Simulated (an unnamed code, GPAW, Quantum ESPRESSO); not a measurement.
# Bands by layer and vacuum level of monolayer ZrBr, part 3 of 6

How far below the vacuum do the levels of monolayer ZrBr lie, and where along the normal do they sit?

unnamed code, Quantum ESPRESSO 7.5 and GPAW 26.7.0; DFT, LDA, plane-wave PAW, default files, scalar-relativistic (the session's first sound run).

So far. Step 2 (The crystal that the slab is cut from): At the Fermi level the DOS is 3.56 states/eV a cell, and on the broadened curves Zr 4d holds 89 % of the total there.

## 4. Layer-resolved bands, DOS and potential (continued)

The intensity has structure finer than the step of the table below, so its rows give means over 2 eV, whole bins alone (the curve runs from -29.3 to 1.38 eV). Peaks (eV: height): Br K-beta valence -4.9: 100.0; Br K-beta valence, E along x -4.5: 92.7; Br K-beta valence, E along y -4.5: 92.7; Br K-beta valence, E along z -5.1: 119; Br L3-N1 -16.4: 99.9.

Shapes are the site's partial DOS without matrix elements, which overweights lines from ligand s bands. Intensity against emission energy less the core level's binding energy, zero at the Fermi level; means over each step; values in % of the unpolarised maximum:

```csv
emission energy less the core level's binding energy (eV),Br K-beta valence,"Br K-beta valence, E along x","Br K-beta valence, E along y","Br K-beta valence, E along z",Br L3-N1,Zr L-beta2
-28,0.968,0.896,0.896,1.11,1.18,0.953
-26,1.04,0.981,0.981,1.15,1.48,0.939
-24,0.925,0.904,0.904,0.967,1.95,0.568
-22,1.02,1.02,1.02,1.03,3.52,0.595
-20,1.28,1.29,1.29,1.26,8.76,0.925
-18,1.76,1.80,1.80,1.67,40.6,2.43
-16,2.44,2.49,2.49,2.32,78.2,4.16
-14,3.40,3.42,3.42,3.35,18.2,1.99
-12,5.53,5.55,5.55,5.48,5.45,1.74
-10,11.0,11.1,11.1,10.7,2.67,2.64
-8,30.1,31.0,31.0,28.4,1.95,6.48
-6,80.6,76.1,76.1,89.7,3.89,21.3
-4,85.2,86.1,86.1,83.5,3.23,31.0
-2,39.8,42.4,42.4,34.4,1.60,66.9
0,16.6,16.3,16.3,17.1,1.04,61.6
```

Shapes are the site's partial DOS without matrix elements, which overweights lines from ligand s bands. Emission peaks, by row:

```csv
line,energy (eV),height (%)
Br K-beta valence,-4.95,100
"Br K-beta valence, E along x",-4.5,92.74
"Br K-beta valence, E along y",-4.5,92.74
"Br K-beta valence, E along z",-5.1,118.7
Br L3-N1,-16.45,100
Zr L-beta2,-1.05,100
```

Table of broadened DOS, unweighted empty DOS by E, zero at the Fermi level; read off at these points:

E (eV), broadened DOS, unweighted empty DOS (states/eV/cell) and a bar:
```
    -0.93       0.00 
    -0.82       0.00 
    -0.72       0.00 
    -0.62       0.01 
    -0.53       0.02 
    -0.42       0.06 
    -0.33       0.17 #
    -0.23       0.37 ###
    -0.12       0.69 #####
    -0.03       1.09 ########
     0.07       1.50 ############
     0.17       1.84 ##############
     0.28       2.11 ################
     0.38       2.36 ##################
     0.47       2.67 #####################
     0.68       3.42 ###########################
     0.78       3.74 #############################
     0.88       3.88 ##############################
     0.97       3.80 #############################
     1.07       3.52 ###########################
     1.18       3.11 ########################
     1.27       2.65 ####################
     1.38       2.22 #################
     1.48       1.86 ##############
     1.57       1.62 #############
     1.68       1.50 ############
     1.77       1.48 ###########
     1.88       1.54 ############
     1.98       1.67 #############
     2.08       1.85 ##############
```

The spectra weight each projected shell by its atomic cross section (Dirac–Hartree–Slater) and angular factor, for linear light with the analyser at 30° from the polarisation. Broadening, on top of any smearing of the DOS itself: a Gaussian of 0.1 eV and a Lorentzian of 0.1 eV plus 0.05 times the binding energy (full widths), Fermi edge at 300 K. Each atom is damped by exp[−depth/(λ cos θ)], θ = 45° from the normal, λ from the universal curve. Curves are cut 10 eV under the photon energy, above any shell that the free atom's threshold puts out of reach, or at the lower edge of the window: 11.2 eV at 21.2 eV, 29.4 eV at 60 eV, 29.4 eV at 1486.7 eV and 29.4 eV at 5414.7 eV. A star in tables and legends marks shells that hold the states left over by the projection (0.8 % of the filled ones), a stand-in for orbitals that the files don't project on. Dipole terms alone, which is rough above 3 keV; no background, satellites or final-state effects.

How the area divides among the shells (%):

```csv
shell,21.2 eV,60 eV,1486.7 eV,5414.7 eV
Br 4s,0.0,14.8,11.8,21.6
Br 4p,62.8,13.1,21.0,16.5
Zr 5s,0.1,1.2,0.8,1.6
Zr 4p,0.0,55.3,59.3,58.5
Zr 4d,37.0,15.6,6.9,1.7
```

Regions along c: top from 12.2 to 17.7 Å, middle from 9.2 to 12.2 Å.

States with weight above 0.08 nearest the zero at K of the zone, within the window kept, -6.7 to 3.0 eV (levels that the program groups as degenerate share a row):

```csv
E (eV),"weight, total","weight, top","weight, middle"
-5.92,1.00,0.47,0.06
-5.85,1.00,0.48,0.04
-5.59,2.00,0.96,0.08
-4.77,2.00,0.89,0.21
-1.38,1.00,0.08,0.83
-0.69,2.00,0.22,1.54
0.91,1.00,0.23,0.52
0.99,1.00,0.18,0.62
```

States with weight above 0.08 nearest the zero at Γ of the zone, within the window kept, -6.7 to 3.0 eV (levels that the program groups as degenerate share a row):

```csv
E (eV),"weight, total","weight, top","weight, middle"
-6.18,1.00,0.36,0.27
-5.79,1.00,0.42,0.15
-3.11,2.00,0.90,0.20
-3.02,2.00,0.93,0.13
-2.10,1.00,0.18,0.64
-1.45,1.00,0.19,0.60
0.48,2.00,0.30,1.37
0.90,1.00,0.21,0.57
1.01,2.00,0.29,1.39
2.80,2.00,0.43,1.11
```

States with weight above 0.08 nearest the zero at M of the zone, within the window kept, -6.7 to 3.0 eV (levels that the program groups as degenerate share a row):

```csv
E (eV),"weight, total","weight, top","weight, middle"
-6.55,1.00,0.48,0.04
-5.00,1.00,0.42,0.15
-4.89,1.00,0.44,0.12
-3.90,1.00,0.47,0.06
-3.82,1.00,0.48,0.04
-1.64,1.00,0.18,0.63
-1.24,1.00,0.17,0.65
-1.11,1.00,0.09,0.81
0.77,1.00,0.19,0.62
1.35,1.00,0.18,0.62
```

The largest force component on a free atom is 0.098 eV/Å. The relaxation held a dispersion term that this run leaves out, so the two needn't agree; the term doesn't enter the levels. At the Fermi level the DOS is 2.40 states/eV a cell, and on the broadened curves Zr 4d holds 89 % of the total there.

## 5. Quantum ESPRESSO: self-consistent run

This step: DFT, LDA, plane waves, ultrasoft GBRV pseudopotentials, scalar-relativistic (Quantum ESPRESSO 7.5).

The main run's cell is run in Quantum ESPRESSO, with other potentials, to see which digits hang on the program.

File scf.in:

```
&control
  calculation = 'scf'
  prefix = 'pes'
  outdir = './tmp'
  pseudo_dir = './pp'
  tprnfor = .true.
/
&system
  ibrav = 0
  nat = 4
  ntyp = 2
  ecutwfc = 40.0
  ecutrho = 200.0
  occupations = 'smearing'
  nbnd = 27
  smearing = 'fd'
  degauss = 0.00367
/
&electrons
  conv_thr = 4e-09
  mixing_beta = 0.3
  electron_maxstep = 120
  mixing_mode = 'local-TF'
/
ATOMIC_SPECIES
Br 79.9040 br_lda_v1.4.uspp.F.UPF
Zr 91.2240 zr_lda_v1.uspp.F.UPF
CELL_PARAMETERS angstrom
 3.454387154 0.000000000 0.000000000
 -1.727193577 2.991587030 0.000000000
 0.000000000 0.000000000 21.341300547
ATOMIC_POSITIONS crystal
Br 0.333333333 0.666666667 0.643654355
Zr 0.666666667 0.333333333 0.556314616
Zr 0.333333333 0.666666667 0.443685384
Br 0.666666667 0.333333333 0.356345645
K_POINTS automatic
12 12 1 0 0 0
```

Run with:

```
OMP_NUM_THREADS=1 mpirun -n 8 pw.x -nk 8 -in scf.in > scf.out
```

Numbers of over 12 decimals in the logs are rounded to 6 here.

Log:

```text
Program PWSCF v.7.5 starts

     This program is part of the open-source Quantum ESPRESSO suite
     for quantum simulation of materials; please cite
         "P. Giannozzi et al., J. Phys.:Condens. Matter 21 395502 (2009);
         "P. Giannozzi et al., J. Phys.:Condens. Matter 29 465901 (2017);
         "P. Giannozzi et al., J. Chem. Phys. 152 154105 (2020);
          URL
     in publications or presentations arising from this work. More details at

     Parallel version (MPI & OpenMP), running on       8 processor cores
     Number of MPI processes:                 8
     Threads/MPI process:                     1

     MPI processes distributed on     1 nodes
     13339 MiB available memory on the printing compute node when the environment starts

     Current dimensions of program PWSCF are:
     Max number of different atomic species (ntypx) = 10
     Max number of k-points (npk) =  40000
     Max angular momentum in pseudopotentials (lmaxx) =  4
     Message from routine setup:
     using ibrav=0 with symmetry is DISCOURAGED, use correct ibrav instead

     K-points division:     npool     =       8
     Subspace diagonalization in iterative solution of the eigenvalue problem:
     a serial algorithm will be used

     G-vector sticks info
     --------------------
     sticks:   dense  smooth     PW     G-vecs:    dense   smooth      PW
     Sum         583     475    151                71119    50833    8507

     Using Slab Decomposition

     bravais-lattice index     =            0
     lattice parameter (alat)  =       6.5278  a.u.
     unit-cell volume          =    1488.2988 (a.u.)^3
     number of atoms/cell      =            4
     number of atomic types    =            2
     number of electrons       =        38.00
     number of Kohn-Sham states=           27
     kinetic-energy cutoff     =      40.0000  Ry
     charge density cutoff     =     200.0000  Ry
     scf convergence threshold =      4.0E-09
     mixing beta               =       0.3000
     number of iterations used =            8  local-TF  mixing
     Exchange-correlation= SLA  PZ   NOGX NOGC
                           (   1   1   0   0   0   0   0)

     celldm(1)=   6.527846  celldm(2)=   0.000000  celldm(3)=   0.000000
     celldm(4)=   0.000000  celldm(5)=   0.000000  celldm(6)=   0.000000

     crystal axes: (cart. coord. in units of alat)
               a(1) = (   1.000000   0.000000   0.000000 )
               a(2) = (  -0.500000   0.866025   0.000000 )
               a(3) = (   0.000000   0.000000   6.178028 )

     reciprocal axes: (cart. coord. in units 2 pi/alat)
               b(1) = (  1.000000  0.577350 -0.000000 )
               b(2) = (  0.000000  1.154701  0.000000 )
               b(3) = (  0.000000 -0.000000  0.161864 )

     PseudoPot. # 1 for Br read from file:
     ./pp/br_lda_v1.4.uspp.F.UPF
     Pseudo is Ultrasoft + core correction, Zval =  7.0
     Generated by new atomic code, or converted to UPF format
     Using radial grid of  879 points,  6 beta functions with:
                l(1) =   0
                l(2) =   0
                l(3) =   1
                l(4) =   1
                l(5) =   2
                l(6) =   2
     Q(r) pseudized with  8 coefficients,  rinner =    1.100   1.100   1.100
                                                       1.100   1.100

     PseudoPot. # 2 for Zr read from file:
     ./pp/zr_lda_v1.uspp.F.UPF
     Pseudo is Ultrasoft + core correction, Zval = 12.0
     Generated by new atomic code, or converted to UPF format
     Using radial grid of  887 points,  6 beta functions with:
                l(1) =   0
                l(2) =   0
                l(3) =   1
                l(4) =   1
                l(5) =   2
                l(6) =   2
     Q(r) pseudized with  6 coefficients,  rinner =    1.200   1.200   1.200
                                                       1.200   1.200

     atomic species   valence    mass     pseudopotential
     Br                7.00    79.90400     Br( 1.00)
     Zr               12.00    91.22400     Zr( 1.00)

     12 Sym. Ops., with inversion, found

   Cartesian axes

     site n.     atom                  positions (alat units)
         1        Br     tau(   1) = (  -0.0000000   0.5773503   3.9765146  )
         2        Zr     tau(   2) = (   0.5000000   0.2886751   3.4369273  )
         3        Zr     tau(   3) = (  -0.0000000   0.5773503   2.7411007  )
         4        Br     tau(   4) = (   0.5000000   0.2886751   2.2015134  )

     number of k points=    19  Fermi-Dirac smearing, width (Ry)=  0.0037
                       cart. coord. in units 2pi/alat
        k(    1) = (   0.0000000   0.0000000   0.0000000), wk =   0.0138889
        k(    2) = (   0.0000000   0.0962250   0.0000000), wk =   0.0833333
        k(    3) = (   0.0000000   0.1924501   0.0000000), wk =   0.0833333
        k(    4) = (   0.0000000   0.2886751   0.0000000), wk =   0.0833333
        k(    5) = (   0.0000000   0.3849002   0.0000000), wk =   0.0833333
        k(    6) = (   0.0000000   0.4811252   0.0000000), wk =   0.0833333
        k(    7) = (   0.0000000  -0.5773503   0.0000000), wk =   0.0416667
        k(    8) = (   0.0833333   0.1443376   0.0000000), wk =   0.0833333
        k(    9) = (   0.0833333   0.2405626   0.0000000), wk =   0.1666667
        k(   10) = (   0.0833333   0.3367877   0.0000000), wk =   0.1666667
        k(   11) = (   0.0833333   0.4330127   0.0000000), wk =   0.1666667
        k(   12) = (   0.0833333   0.5292377   0.0000000), wk =   0.1666667
        k(   13) = (   0.1666667   0.2886751   0.0000000), wk =   0.0833333
        k(   14) = (   0.1666667   0.3849002   0.0000000), wk =   0.1666667
        k(   15) = (   0.1666667   0.4811252   0.0000000), wk =   0.1666667
        k(   16) = (   0.1666667   0.5773503   0.0000000), wk =   0.0833333
        k(   17) = (   0.2500000   0.4330127   0.0000000), wk =   0.0833333
        k(   18) = (   0.2500000   0.5292377   0.0000000), wk =   0.1666667
        k(   19) = (   0.3333333   0.5773503   0.0000000), wk =   0.0277778

     Dense  grid:    71119 G-vectors     FFT dimensions: (  30,  30, 192)

     Smooth grid:    50833 G-vectors     FFT dimensions: (  27,  27, 180)

     Initial potential from superposition of free atoms

     starting charge      37.9964, renormalised to      38.0000

     negative rho (up, down):  1.192E-01 0.000E+00
     Starting wfcs are   34 randomized atomic wfcs

[...]
total energy              =    -291.99478505 Ry
     estimated scf accuracy    <       0.00091574 Ry

     iteration #  9     ecut=    40.00 Ry     beta= 0.30
     Davidson diagonalization with overlap
     ethr =  2.41E-06,  avg # of iterations =  3.7

     negative rho (up, down):  1.263E-01 0.000E+00

     total energy              =    -291.99490634 Ry
     estimated scf accuracy    <       0.00032423 Ry

     iteration # 10     ecut=    40.00 Ry     beta= 0.30
     Davidson diagonalization with overlap
     ethr =  8.53E-07,  avg # of iterations =  1.0

     negative rho (up, down):  1.217E-01 0.000E+00

     total energy              =    -291.99485239 Ry
     estimated scf accuracy    <       0.00024961 Ry

     iteration # 11     ecut=    40.00 Ry     beta= 0.30
     Davidson diagonalization with overlap
     ethr =  6.57E-07,  avg # of iterations =  2.0

     negative rho (up, down):  1.215E-01 0.000E+00

     total energy              =    -291.99488605 Ry
     estimated scf accuracy    <       0.00000869 Ry

     iteration # 12     ecut=    40.00 Ry     beta= 0.30
     Davidson diagonalization with overlap
     ethr =  2.29E-08,  avg # of iterations =  1.7

     negative rho (up, down):  1.209E-01 0.000E+00

     total energy              =    -291.99488858 Ry
     estimated scf accuracy    <       0.00000393 Ry

     iteration # 13     ecut=    40.00 Ry     beta= 0.30
     Davidson diagonalization with overlap
     ethr =  1.03E-08,  avg # of iterations =  2.0

     negative rho (up, down):  1.209E-01 0.000E+00

     total energy              =    -291.99488921 Ry
     estimated scf accuracy    <       0.00000014 Ry

     iteration # 14     ecut=    40.00 Ry     beta= 0.30
     Davidson diagonalization with overlap
     ethr =  3.61E-10,  avg # of iterations =  2.3

     negative rho (up, down):  1.209E-01 0.000E+00

     total energy              =    -291.99488924 Ry
     estimated scf accuracy    <       0.00000001 Ry

     iteration # 15     ecut=    40.00 Ry     beta= 0.30
     Davidson diagonalization with overlap
     ethr =  3.67E-11,  avg # of iterations =  2.3

     negative rho (up, down):  1.209E-01 0.000E+00

     End of self-consistent calculation

          k = 0.0000 0.0000 0.0000 (  6441 PWs)   bands (ev):

   -46.9640 -46.8734 -25.3440 -24.8600 -24.8600 -24.8534 -24.7530 -24.7530
   -14.9540 -14.9195  -4.1247  -3.7369  -1.0542  -1.0542  -0.9675  -0.9675
    -0.0436   0.6047   2.5438   2.5438   2.9573   3.0717   3.0717   4.8594
     4.8594   5.0773   5.0773

          k = 0.0000 0.0962 0.0000 (  6423 PWs)   bands (ev):

   -46.9600 -46.8721 -25.3331 -24.9283 -24.8688 -24.8136 -24.7792 -24.7566
   -14.9095 -14.8790  -4.0226  -3.6694  -1.4768  -1.3043  -1.1025  -1.0292
     0.0954   0.6774   2.3903   2.5752   2.6357   3.1905   3.3024   4.6702
     4.8879   4.9418   5.1893

          k = 0.0000 0.1925 0.0000 (  6409 PWs)   bands (ev):

   -46.9490 -46.8690 -25.3041 -25.0242 -24.8921 -24.8522 -24.7915 -24.7670
   -14.7856 -14.7652  -3.7495  -3.4968  -2.3027  -2.0887  -1.2357  -1.1987
     0.1960   0.8586   2.0625   2.2250   2.7224   3.5218   3.5310   4.5133
     4.9659   5.0626   5.4567

          k = 0.0000 0.2887 0.0000 (  6359 PWs)   bands (ev):

   -46.9331 -46.8655 -25.2707 -25.1315 -24.9347 -24.9228 -24.7927 -24.7820
   -14.6101 -14.6015  -3.4103  -3.3343  -3.1626  -2.9297  -1.4266  -1.4167
     0.2214   0.9322   1.7076   2.0781   2.9847   3.8932   4.0425   4.5198
     5.1195   5.3649   5.7442

          k = 0.0000 0.3849 0.0000 (  6336 PWs)   bands (ev):

   -46.9158 -46.8635 -25.2618 -25.2268 -24.9847 -24.9524 -24.8100 -24.7979
   -14.4275 -14.4248  -3.9397  -3.8050  -3.0964  -3.0350  -1.6441  -1.5945
     0.3402   0.7291   1.3786   2.3832   3.2349   4.5400   4.6841   4.6991
     5.4177   5.6069   5.9578

          k = 0.0000 0.4811 0.0000 (  6336 PWs)   bands (ev):

   -46.9012 -46.8639 -25.3075 -25.2683 -24.9802 -24.9736 -24.8374 -24.8098
[...]
5.7515   5.7658   6.0987

          k = 0.0000-0.5774 0.0000 (  6354 PWs)   bands (ev):

[...]
5.8093   6.2083   6.3574

          k = 0.0833 0.1443 0.0000 (  6393 PWs)   bands (ev):

[...]
4.9105   5.0385   5.3597

          k = 0.0833 0.2406 0.0000 (  6385 PWs)   bands (ev):

[...]
5.0101   5.3499   5.6137

          k = 0.0833 0.3368 0.0000 (  6360 PWs)   bands (ev):

[...]
5.3316   5.6534   5.8376

          k = 0.0833 0.4330 0.0000 (  6347 PWs)   bands (ev):

[...]
5.7372   5.8937   6.0503

          k = 0.0833 0.5292 0.0000 (  6326 PWs)   bands (ev):

[...]
5.7728   5.9044   6.5693

          k = 0.1667 0.2887 0.0000 (  6359 PWs)   bands (ev):

[...]
5.2883   5.7500   5.7711

          k = 0.1667 0.3849 0.0000 (  6362 PWs)   bands (ev):

[...]
5.7615   5.8707   6.2301

          k = 0.1667 0.4811 0.0000 (  6346 PWs)   bands (ev):

[...]
5.8482   6.0427   6.9223

          k = 0.1667 0.5774 0.0000 (  6328 PWs)   bands (ev):

[...]
5.8000   5.8151   7.1684

          k = 0.2500 0.4330 0.0000 (  6355 PWs)   bands (ev):

[...]
-14.2390 -14.2344  -4.0240  -3.9898  -2.8863  -2.8622  -2.8048  -2.6659
     0.5877   1.2220   1.3761   2.5775   2.9300   4.5856   4.6919   5.5696
     5.8871   6.0920   7.1315

          k = 0.2500 0.5292 0.0000 (  6347 PWs)   bands (ev):

   -46.8841 -46.8686 -25.2587 -25.2397 -25.1279 -24.9475 -24.8922 -24.8433
   -14.1660 -14.1623  -4.0743  -4.0529  -3.1691  -3.0983  -2.7493  -2.7372
     0.6785   1.2426   1.3392   2.9245   2.9690   4.9355   5.0889   5.3912
     5.6540   5.8358   7.5928

          k = 0.3333 0.5774 0.0000 (  6330 PWs)   bands (ev):

   -46.8751 -46.8751 -25.2316 -25.2316 -25.1710 -24.9641 -24.8693 -24.8693
   -14.1374 -14.1374  -3.8661  -3.7931  -3.5425  -3.5425  -2.7137  -2.7137
     0.6739   1.3711   1.3711   2.9666   3.0518   5.1537   5.1537   5.2713
     5.5039   5.5039   7.9882

     the Fermi energy is     2.0588 ev

!    total energy              =    -291.99488925 Ry
     estimated scf accuracy    <          4.0E-09 Ry
     smearing contrib. (-TS)   =      -0.00154237 Ry
     internal energy E=F+TS    =    -291.99334688 Ry

     The total energy is F=E-TS. E is the sum of the following terms:
     one-electron contribution =   -1438.40914875 Ry
     hartree contribution      =     722.31391099 Ry
     xc contribution           =     -87.14182717 Ry
     ewald contribution        =     511.24371804 Ry

     convergence has been achieved in  15 iterations

     negative rho (up, down):  1.209E-01 0.000E+00

     Forces acting on atoms (cartesian axes, Ry/au):

     atom    1 type  1   force =     0.00000000    0.00000000    0.00452299
     atom    2 type  2   force =     0.00000000    0.00000000    0.00163966
     atom    3 type  2   force =     0.00000000    0.00000000   -0.00163966
     atom    4 type  1   force =     0.00000000    0.00000000   -0.00452299

     Total force =     0.006804     Total SCF correction =     0.000144

     XML data file, charge density, pseudopotentials, collected wavefunctions

     Called by init_run:

     Called by electrons:

     Called by c_bands:

     Called by *egterg:

     Called by h_psi:

     General routines

     Parallel routines

=------------------------------------------------------------------------------=
   JOB DONE.
=------------------------------------------------------------------------------=
```

This step gave:

* free energy: -3972.7929 eV
* Fermi energy: 2.059 eV

[end of part 3 of 6]

[Logs are printed without paths, hosts, clocks, repeated set-up lines and the standing remarks that a program may print on its own settings, such as how far it seeks lower states.]

[Hosts, paths, dates, database ids (printed as entryN), source tags and the programs' standing remarks are cut or masked in the printed files.]

[Maps of the electrostatic potential energy from the unnamed code leave out the sawtooth potential of an applied field or a dipole correction, so their vacuum need not be flat; work functions include it.]
